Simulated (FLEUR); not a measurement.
## FeCo (Wairauite): energy less that of the parallel start, antiferro q=(0,1/2,1/2) +-+- against volume factor, fitted and tested on a withheld row

System: FeCo (Wairauite), 1 Fe and 1 Co in the cell, space group Pm-3m. From the study “FeCo (Wairauite): magnetism against the volume”.

Method: PBE; all-electron FLAPW, Dirac cores, scalar-relativistic bands (FLEUR MaX-R8.1). Settings shared by all rows: kmax 3.76 1/bohr, hist occupations, smearing width 0.05 eV. The opposed order is one of several, taken for its small cell; another can lie lower, so the scan does not name the ground state. Atoms were not relaxed at any point.

The table, with one value held back:

```
volume factor  energy less that of the parallel start, antiferro q=(0,1/2,1/2) +-+- (meV a seeded atom)
         0.94                                                                                    269.69
         0.97                                                                                         ?
            1                                                                                    290.53
         1.03                                                                                    298.10
         1.06                                                                                    304.59
         1.09                                                                                    309.89
         1.12                                                                                    314.08
```

What energy less that of the parallel start, antiferro q=(0,1/2,1/2) +-+- should the row at volume factor = 0.97 hold? Fit a suitable law to the other rows.

**Law.** No simple law fixes this dependence; over a few percent of strain it is smooth while the state stays the same, so an empirical parabola in s = factor − 1 is fitted. In symbols, y = c0 + c1 s + c2 s², with energy less that of the parallel start, antiferro q=(0,1/2,1/2) +-+- in meV a seeded atom.

**Fit.** Least squares on 6 rows gives c0 = 290.124, c1 = 291.587 and c2 = -779.233.

```
volume factor      s  computed      fit  computed − fit
         0.94  -0.06    269.69  269.824          -0.134
            1      0    290.53  290.124           0.406
         1.03   0.03    298.10  298.170          -0.070
         1.06   0.06    304.59  304.814          -0.224
         1.09   0.09    309.89  310.055          -0.165
         1.12   0.12    314.08  313.893           0.187
```

At s = 0 the slope is 2.92 meV a seeded atom for each percent of the factor.

**Prediction.** At volume factor = 0.97, s = -0.03, so the law predicts 280.675 meV a seeded atom. The computed value is 281.05 meV a seeded atom, 0.375 above the prediction (0.1 % of it). The row lies between fitted rows, so this is an interpolation. The miss is 1.7 times the rms residual of the fit, 0.224.

Measured cost of this study's runs, whether or not they are used above (FLEUR, FeCo), all on 4 MPI ranks of Arm Neoverse V2, shared host:

| run | level | atoms | k-mesh | runs | wall time |
| --- | --- | --- | --- | --- | --- |
| SCF | PBE, LAPW, spin-polarised | 2 | 10×10×10 | 9 | 9.1 to 10 s each |
| SCF | PBE, LAPW, spin-polarised | 4 | 10×5×10 | 7 | 3 to 3.6 min each |
| SCF | PBE, LAPW | 2 | 10×10×10 | 9 | 4.3 to 5.9 s each |
| SCF (not converged) | PBE, LAPW, spin-polarised | 4 | 10×5×10 | 2 | 6.6 to 6.7 min each |

[Logs and program files are shortened in this print: banners, set-up blocks, solver, clock and traceback lines can be left out without a mark of their own.]

[Logs are printed without paths, hosts, clocks, repeated set-up lines and the standing remarks that a program may print on its own settings, such as how far it seeks lower states.]

[Hosts, paths, dates, database ids (printed as entryN), source tags and the programs' standing remarks are cut or masked in the printed files.]

[Where a cell is said to come from a database of computed structures, the database is the Materials Project.]
